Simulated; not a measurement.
## Cs3Bi2Br9 (P-3m1): band gap by G0W0 on HSE06

Aim: the quasiparticle gap of Cs3Bi2Br9 (P-3m1), starting from HSE06.

Method: HSE06, then G0W0 on it, plane waves, PAW.

**Experimental background.**

- Gap 2.6 eV: direct gap from Tauc plot; UV-vis diffuse reflectance, Tauc plot; powder (antisolvent-crystallized powder) (“Cs3Bi2Br9/g-C3N4 Direct Z-Scheme Heterojunction for Enhanced Photocatalytic Reduction of CO2 to CO”, 2023, pmc:10601477).

- Gap 2.5 eV: optical absorption edge; UV-visible absorption; 300 K; powder (crystalline powder) (“Pressure induced emergence of visible luminescence in Cs3Bi2Br9: Effect of structural distortion in optical behaviour”, 2020, arxiv:2009.01478).

Most raw output is cut from this account.

In doubt: masses and optical values from hybrid runs of this build are listed as unsure (step 3), which bears on the screening that GW takes from such a start.

## 1. The starting structure

It takes space group P-3m1 (No. 164, trigonal). The conventional cell has a = 7.972 Å, b = 7.972 Å, c = 9.867 Å, α = 90.00°, β = 90.00°, γ = 120.00°. Nearest to Cs lie 12 Br at 3.96 to 4.01 Å. Nearest to Cs lie 12 Br at 3.99 to 4.07 Å. Nearest to Bi lie 6 Br at 2.71 to 2.98 Å. Br has 2 Bi at 2.98 Å and 4 Cs at 3.99 to 4.01 Å nearest. Nearest to Br lie 1 Bi at 2.71 Å and 4 Cs at 3.96 to 4.07 Å. Farther neighbours and most contacts between anions are not listed.

The cell and positions come from the Crystallography Open Database and are kept as given unless a step says otherwise. Spin-orbit coupling is left out unless a step names it. The default PAW set here is soft_2. Its files were made with PBE.

## 2. HSE06 levels on the mesh and at the corners of the zone

The screened hybrid is the usual rung above semilocal functionals: a quarter of exact exchange, cut off beyond a few ångström.

This step: DFT, HSE06, plane waves, PAW.

The input, input.yaml:

```yaml
crystal:
  lattice:
    - [7.972, 0.0, 0.0]
    - [-3.986, 6.903954519, 0.0]
    - [0.0, 0.0, 9.867]
  atoms:
    - { symbol: Cs, position: [0.6666666667, 0.3333333333, 0.6669] }
    - { symbol: Cs, position: [0.3333333333, 0.6666666667, 0.3331] }
    - { symbol: Cs, position: [0.0, 0.0, 0.0] }
    - { symbol: Bi, position: [0.6666666667, 0.3333333333, 0.1918] }
    - { symbol: Bi, position: [0.3333333333, 0.6666666667, 0.8082] }
    - { symbol: Br, position: [0.5, 0.5, 0.0] }
    - { symbol: Br, position: [0.5, 0.0, 0.0] }
    - { symbol: Br, position: [0.0, 0.5, 0.0] }
    - { symbol: Br, position: [0.3353, 0.16765, 0.3394] }
    - { symbol: Br, position: [0.83235, 0.16765, 0.3394] }
    - { symbol: Br, position: [0.83235, 0.6647, 0.3394] }
    - { symbol: Br, position: [0.16765, 0.3353, 0.6606] }
    - { symbol: Br, position: [0.16765, 0.83235, 0.6606] }
    - { symbol: Br, position: [0.6647, 0.83235, 0.6606] }
kpoints:
  mp_grid: { grid: [3, 3, 2] }
  band_path:
    path:
      - [0.0, 0.0, 0.0]
      - [0.5, 0.0, 0.0]
      - [0.33333333, 0.33333333, 0.0]
      - [0.0, 0.0, 0.5]
      - [0.5, 0.0, 0.5]
      - [0.33333333, 0.33333333, 0.5]
      - [0.066666666, 0.066666666, 0.0]
    npoints: 1
hamiltonian:
  xc: hse06
scf:
  occupations: { method: fixed }
  n_extra_bands: 8
output:
  eigenvalues: true
  write_density: true
  write_potential: true
  elf: true
  volumetric_format: npy
```

The run is started by

```bash
> dft run input.yaml --threads 2 --pin off --max-ram 92160MiB --backend cuda --events-out ev --progress --plain --runs-dir out --devices 1 --max-vram 13GiB  # rebuilt from the run's record
```

Wall time 69 s (1 × NVIDIA H100 80GB HBM3 (shared by 6 runs) with 2 threads of AMD EPYC 7R13 (Zen 3), shared host); peak memory 1.8 GiB; 1.7 min of CPU time.

Numbers from this step:

* gap: 3.232 eV
* valence top at: k = (0.067, 0.067, 0.000)
* conduction bottom at: Γ
* least direct gap: 3.236 eV
* exact-exchange fraction: 0.25

The gap is indirect, with the least direct gap 0.003 eV higher.

ELF in the ac plane at fractional y = 0.333, with atoms of Cs and Bi and Br within 0.2 Å of it. It is the smooth field of the valence electrons, not physical close to the nuclei.

Ten even steps from '0' (0.00) to '9' (0.89), each cell a mean:
```
7410015899863000037899
6200003688852000026888
2000000245520000003554
0012210001100111000110
1357653100013677630000
5899997410058999984001
8996799730289966997103
9960079830299600798204
9961179830289722897204
8998899720169999996103
4799997300026899862000
0246641000001344200000
0000000124310000001342
4100002577741000025777
7400014789863000136898
8510015899863111136899
8410015888752233235788
6300013676533444433567
2100001232224311342223
0000000000134311342100
1000000111124433542111
4200002455323455422355
7410015788632222224788
8510015899862000036899
```
Columns run along a (8.0 Å), rows up along c (9.9 Å). Atoms in or near the plane, at fractional coordinates: Cs at (0.67, 0.67), Bi at (0.67, 0.19), Br at (0.17, 0.66).

Electrostatic potential energy in the ac plane at fractional y = 0.333, with atoms of Cs and Bi and Br within 0.2 Å of it. With pseudopotentials it is smooth inside the atoms' cores, unlike the true potential.

Values in eV, 13 rows by 16 columns, each cell a mean:
```
  7   8   8   8   8   7   6   6   8   8   8   8   8   7   6   6
  8   8   8   8   8   8   8   8   8   8   7   7   8   8   8   8
  8   7   6   6   8   8   8   7   6   2  -2  -1   3   6   8   8
  6 -12 -37 -34  -4   7   8   6  -1 -16 -19 -19 -13   2   7   8
  4 -31 -54 -53 -17   6   8   6  -4 -19 -18 -19 -17   0   7   8
  8   2 -12  -9   4   8   8   7   4  -5 -12 -11  -2   5   8   8
  9   9   8   8   9   9   9   8   7   6   6   6   7   8   8   9
  8   9   9   9   8   8   7   7   8   8   7   7   8   7   7   7
  7   8   8   8   8   7   4   4   5   4   1   1   4   5   4   5
  8   8   8   8   8   8   7   5   0 -19 -40 -37 -12   2   6   7
  9   8   8   8   9   9   8   5  -5 -40 -54 -54 -30  -1   6   8
  8   8   8   8   8   8   7   6   2 -10 -27 -24  -5   4   7   8
  7   8   8   8   8   7   5   5   6   6   4   5   6   6   5   5
```
Columns run along a (8.0 Å; values clipped at the 3rd and 97th percentile), rows up along c (9.9 Å). Atoms in or near the plane, at fractional coordinates: Cs at (0.67, 0.67), Bi at (0.67, 0.19), Br at (0.17, 0.66).

## 3. G0W0 on the 3×3×2 mesh

G0W0 replaces the xc potential by the self-energy, built once from these orbitals. Only a window of levels is corrected, while the sums run over the empty bands that the input names.

This step: G0W0 on HSE06, plane waves, PAW.

input.yaml, the sections that differ from step 2:

```yaml
kpoints:
  mp_grid: { grid: [3, 3, 2] }
scf:
  occupations: { method: fixed }
gw:
  n_empty_bands: 1052
  ecut_chi: 90.0
  qp_bands: [v4, c4]
  qp_kpoints: band_edges
  screening: { model: contour_deformation }
# crystal, hamiltonian: as in step 2
# output: removed
```

It took 4.2 min on 1 × NVIDIA H100 80GB HBM3 (shared by 6 runs) with 2 threads; peak memory 4.5 GiB; 5.5 min of CPU time.

Numbers from this step:

* bands summed: 1112
* RPA ε∞ on this mesh (eigenvalues): 3.201, 3.201, 3.210
* plane waves in the screening matrix: 1059
* q-points in the mesh: 18
* G0W0 gap on the mesh: 4.176 eV
* k of the valence top: 0, 0, 0
* k of the conduction bottom: 0, 0, 0
* starting gap on the mesh: 3.236 eV
* Z at the valence top: 0.8064
* Z at the conduction bottom: 0.8278
* least direct G0W0 gap on the computed points: 4.176 eV

The gap on the mesh goes from 3.24 eV to 4.18 eV, a correction of +0.94 eV. Between the two edge states, bare exchange in place of the xc potential would open the gap by 4.99 eV, and correlation takes back 4.05 eV.

Limits: finite bands, cutoff and mesh; no spin-orbit coupling. v1 is the top filled band, c1 the lowest empty one. The levels before and after the correction (eV, zero at the valence-band top of each column):

|  | conduction bottom | valence top |
| --- | --- | --- |
| HSE06 | 3.24 | 0.00 |
| G0W0 | 4.18 | 0.00 |

|  | level | occupation | energy (eV) |
| --- | --- | --- | --- |
| HSE06 | Γ v4-v3 | 2 | -1.064 |
| HSE06 | Γ v2 | 2 | -1.036 |
| HSE06 | Γ v1 | 2 | 0.000 |
| HSE06 | Γ c1 | 0 | 3.236 |
| HSE06 | Γ c2-c3 | 0 | 3.962 |
| HSE06 | Γ c4 | 0 | 5.133 |
| G0W0 | Γ v4-v3 | 2 | -1.253 |
| G0W0 | Γ v2 | 2 | -1.240 |
| G0W0 | Γ v1 | 2 | 0.000 |
| G0W0 | Γ c1 | 0 | 4.176 |
| G0W0 | Γ c2-c3 | 0 | 4.981 |
| G0W0 | Γ c4 | 0 | 5.809 |

Mean over the mesh in bins of 0.25 1/Å. Table of static inverse dielectric function, diagonal by length of q+G:

| length of q+G (Å⁻¹) | static inverse dielectric function, diagonal |
| --- | --- |
| 0.31 | 0.344 |
| 0.54 | 0.398 |
| 0.79 | 0.459 |
| 1.03 | 0.522 |
| 1.26 | 0.581 |
| 1.50 | 0.635 |
| 1.75 | 0.691 |
| 2.02 | 0.744 |
| 2.26 | 0.787 |
| 2.50 | 0.820 |
| 2.74 | 0.847 |
| 2.99 | 0.871 |
| 3.25 | 0.891 |
| 3.50 | 0.909 |
| 3.75 | 0.926 |
| 4.00 | 0.940 |
| 4.25 | 0.952 |
| 4.50 | 0.963 |
| 4.74 | 0.971 |

The parts of the quasiparticle energy at the two band edges (eV; QP = start + Σx + Σc − Vxc):

| run | edge | start | Σx | Σc | Vxc | Z | QP |
| --- | --- | --- | --- | --- | --- | --- | --- |
| G0W0 | valence top | 2.47 | -18.83 | 1.12 | -17.30 | 0.81 | 2.06 |
| G0W0 | conduction bottom | 5.71 | -9.36 | -2.93 | -12.82 | 0.83 | 6.24 |

For a hybrid start, Vxc holds its share of exact exchange.

## 4. What came out

| Quantity | Value |
| --- | --- |
| HSE06 gap | 3.23 eV, indirect (only 3 meV under the direct gap) |
| G0W0 gap on the mesh | 4.18 eV, from k = Γ to k = Γ |
| GW settings | 3×3×2 mesh, 1052 empty bands, screening to 90 eV |
| known limits | not at the basis limit; no spin-orbit coupling |

What this shows: G0W0 changes the gap by +0.94 eV, from 3.24 eV to 4.18 eV on the mesh: the valence edge shifts by −0.41 eV and the conduction edge by +0.53 eV on the run's own scale. Z is 0.81 and 0.83 at the edges, as usual for well-defined quasiparticles. The GW step took 4.2 min, about 3.7 times the 69 s of the HSE06 step. Bands and cutoff are finite, so the gap is not at the basis limit. The miss can reach some tenths of an eV and take either sign; the mesh is an error of its own. Against experiment, by G0W0@HSE06: the direct gap of 4.18 eV lies +1.58 eV from the measured 2.6 eV (direct, 2023); the gap of 4.17 eV lies +1.67 eV from the measured 2.5 eV (optical, 300 K, 2020). An exciton line or allowed optical edge lies below the quasiparticle gap by the binding energy; a forbidden edge can push the onset above it. The calculation has static nuclei and no excitons; a measured gap holds zero-point and thermal motion, which mostly lowers it. A miss this large is more than these effects usually give: tightly bound excitons can cover part of it, absorption edges can read low, one-shot GW can overshoot, and the runs shown don't tell these apart. Where an edge is built on 6p states of lead, bismuth or thallium, scalar-relativistic gaps usually stand too wide, by a few tenths to over one eV. The many-body steps are scalar-relativistic: spin-orbit coupling is not in them.

[Paths, hosts, dates, memory and timing lines, banners, echoed tables and standing remarks are left out of the program output.]

[Logs are printed without paths, hosts, clocks, repeated set-up lines and the standing remarks that a program may print on its own settings, such as how far it seeks lower states.]

[Runs of the session that timed out or met a known fault of the program may be left out.]

[Cells called generated may have been cut or substituted from an entry of the Crystallography Open Database or the Materials Project.]

[Hosts, paths, dates, database ids (printed as entryN), source tags and the programs' standing remarks are cut or masked in the printed files.]
